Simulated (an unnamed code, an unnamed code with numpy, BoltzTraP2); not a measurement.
# How the level of theory moves the band edges of CdTe, part 2 of 2

Wanted: gap, extrema and masses of CdTe under several levels of theory at one cell.

unnamed code; DFT PBEsol, scalar-relativistic, plane waves, PAW (the session's first sound run).

So far, gap on the ground-state mesh (eV): step 2 (the cell as tabulated, PBEsol) 0.757; step 7 (curvature at the band edges, PBE) 0.873; step 8 (ground state, r2SCAN) 1.39; step 9 (effective masses, r2SCAN) 1.39; step 10 (ground state, PBEsol with spin–orbit coupling, PBEsol spin-orbit) 0.484.

The database entry behind the starting cell differs from later determinations by our own check (an axis about 1.1 % short against later determinations), so it need not match the best structure at ambient conditions.

**11. Effective masses, PBEsol with spin–orbit coupling (continued)**

Principal masses from central differences at 0.008 and 0.03 1/Å; none where several bands meet, where no mass tensor could be fitted or where the gap at the point is too small for a parabola. Band extrema:

| band | point | k1 | k2 | k3 | valleys in the zone | degeneracy | E - E_VBM (eV) | direct gap there (eV) | m1 (m_e) | m2 (m_e) | m3 (m_e) | DOS mass of one valley (m_e) | conductivity mass (m_e) | non-parabolicity (1/eV) |
| --- | --- | --- | --- | --- | --- | --- | --- | --- | --- | --- | --- | --- | --- | --- |
| conduction | Γ | 0 | 0 | 0 | 1 | 2 | 0.4842 | 0.4842 | 0.0492 | 0.0492 | 0.0492 | 0.0492 | 0.0492 | 1.9 |
| valence | Γ | 0 | 0 | 0 | 1 | 4 | 0 | 0.4842 | - | - | - | - | - | - |

The gap goes from 0.76 eV at the first level to 0.48 eV, with spin–orbit coupling as the only change.

**12. Self-consistent run, r2SCAN with spin–orbit coupling**

The same cell under r2SCAN with spin–orbit coupling, with the cutoff that its files recommend.

This step: DFT r2SCAN, spin-orbit coupling, plane waves, PAW (unnamed code).

Input file input.yaml:

```yaml
crystal:
  lattice:
    - [0.0, 3.205, 3.205]
    - [3.205, 0.0, 3.205]
    - [3.205, 3.205, 0.0]
  atoms:
    - { symbol: Cd, position: [0.0, 0.0, 0.0] }
    - { symbol: Te, position: [0.75, 0.75, 0.75] }
kpoints:
  mp_grid: { grid: [8, 8, 8] }
hamiltonian:
  xc: r2scan
  pseudopotentials: { kind: paw_fr }
scf:
  occupations: { method: gaussian, width: 0.01 }
output:
  forces: true
  stress: true
  eigenvalues: true
  populations: true
magnetization:
  noncollinear: true
  spin_orbit: true
```

Started as:

```sh
$ dft run input.yaml --threads 4 --pin off --max-ram 9216MiB --backend cpu --events-out ev --progress --plain --runs-dir out
```

It took 6.9 s on 4 threads of Intel Xeon Platinum 8559C (Emerald Rapids), shared host; peak memory 0.97 GiB; 25 s of CPU time.

This step gave:

```
free energy                         : -15244.6226 eV
pressure                            : 3.213 GPa
energy per atom                     : -7622.3113 eV
gap on the ground-state mesh        : 1.123 eV
direct gap on the ground-state mesh : 1.123 eV
```

Against step 10 (now r2SCAN spin-orbit and cutoff 500 eV), the gap on the ground-state mesh goes from 0.484 to 1.12 eV and the pressure goes from 1.67 GPa to 3.21 GPa. The first move goes the expected way: in the generalised Kohn-Sham scheme the meta-GGA's τ-dependent potential widens gaps.

**13. Effective masses, r2SCAN with spin–orbit coupling**

input.yaml, the sections that differ from step 12:

```yaml
scf:
  occupations: { method: gaussian, width: 0.01 }
  n_extra_bands: 16
output:
  eigenvalues: true
  eigenstates:
    kpoints:
      - [0.0, 0.0, 0.0]
      - [0.0, 0.004080733, 0.004080733]
      - [0.004080733, 0.0, 0.004080733]
      - [0.004080733, 0.004080733, 0.0]
      - [0.002885514, 0.002885514, 0.005771028]
      - [-0.002885514, 0.002885514, 0.0]
      - [0.002885514, 0.005771028, 0.002885514]
      - [-0.002885514, 0.0, 0.002885514]
      [... 151 more points cut here ...]
checkpoint:
  read: start.run
  write: ck
  compress: false
  write_wavefunctions: false
  write_every: 100000
# crystal, kpoints, hamiltonian, magnetization: as in step 12
```

Run time: 24 s. Hardware: 4 threads; peak memory 1.2 GiB.

Numbers from this step:

| Item | Value |
| --- | --- |
| gap | 1.123 eV |
| valence splittings | 0.8435 eV below the top, at the valence-band maximum |
| split-off energy at Γ | 0.8435 eV |
| least direct gap at the extrema | 1.123 eV |

Principal masses from central differences at 0.008 and 0.03 1/Å; none where several bands meet, where no mass tensor could be fitted or where the gap at the point is too small for a parabola. Band extrema:

```csv
band,point,k1,k2,k3,valleys in the zone,degeneracy,E - E_VBM (eV),direct gap there (eV),m1 (m_e),m2 (m_e),m3 (m_e),DOS mass of one valley (m_e),conductivity mass (m_e),non-parabolicity (1/eV)
conduction,Γ,0,0,0,1,2,1.123,1.123,0.093,0.093,0.093,0.093,0.093,0.9
conduction,L,0,0,-0.5,4,2,2.012,2.874,0.164,0.164,2.14,0.387,0.237,-
valence,Γ,0,0,0,1,4,0,1.123,-,-,-,-,-,-
```

The gap goes from 0.76 eV at the first level to 1.12 eV.

**14. The levels side by side**

This step: a comparison of the levels above (unnamed code with numpy post-processing).

Conductivity masses. Electrons: from the curvature at the edge. Holes: thermal values at 300 K, over all valleys and branches. CPU times add up the ground-state, band and mass runs of each level on shared hosts; where the first level's ground state is a relaxation, they do not compare like with like.

```
                           level  gap (eV)  VBM  CBM  electron conductivity mass (mₑ)  hole conductivity mass (mₑ)  CPU (s)
                     PBEsol, PAW     0.757    Γ    Γ                           0.0611                        0.535       25
                        LDA, PAW     0.611    Γ    Γ                           0.0501                        0.552       23
                        PBE, PAW     0.873    Γ    Γ                           0.0699                        0.561       27
                     r2SCAN, PAW     1.387    Γ    Γ                           0.0991                        0.581       45
PBEsol, spin-orbit coupling, PAW     0.484    Γ    Γ                           0.0492                        0.522      101
r2SCAN, spin-orbit coupling, PAW     1.123    Γ    Γ                            0.093                        0.531      198
```

**15. Outcome**

```json
{
 "PBEsol, PAW": "gap 0.76 eV, Γ to Γ, electron conductivity mass 0.0611 mₑ",
 "LDA, PAW": "gap 0.61 eV, Γ to Γ, electron conductivity mass 0.0501 mₑ",
 "PBE, PAW": "gap 0.87 eV, Γ to Γ, electron conductivity mass 0.0699 mₑ",
 "r2SCAN, PAW": "gap 1.39 eV, Γ to Γ, electron conductivity mass 0.0991 mₑ",
 "PBEsol, spin-orbit coupling, PAW": "gap 0.48 eV, Γ to Γ, electron conductivity mass 0.0492 mₑ",
 "r2SCAN, spin-orbit coupling, PAW": "gap 1.12 eV, Γ to Γ, electron conductivity mass 0.093 mₑ"
}
```

**Reading.** The electron mass follows the gap, from 0.049 to 0.099 mₑ, so it needs a level that gets the gap right. At the common cell the levels leave pressures from 0.0 to 4.2 GPa; each relaxed on its own would give another gap. Spin–orbit coupling changes the gap by -0.27 eV. The widest gap comes from a level without spin–orbit coupling, which acts on the edges that have heavy-atom p or d character. Every level here is semilocal, and such functionals tend to give gaps that are too small, so their spread is no measure of the error. All levels share one cell, so the differences come from the level of theory, with the cutoffs and files that go with it.

[Launcher and loader lines and one remark on files are left out of these logs.]

[Logs are printed without paths, hosts, clocks, repeated set-up lines and the standing remarks that a program may print on its own settings, such as how far it seeks lower states.]

[Hosts, paths, dates, database ids (printed as entryN), source tags and the programs' standing remarks are cut or masked in the printed files.]
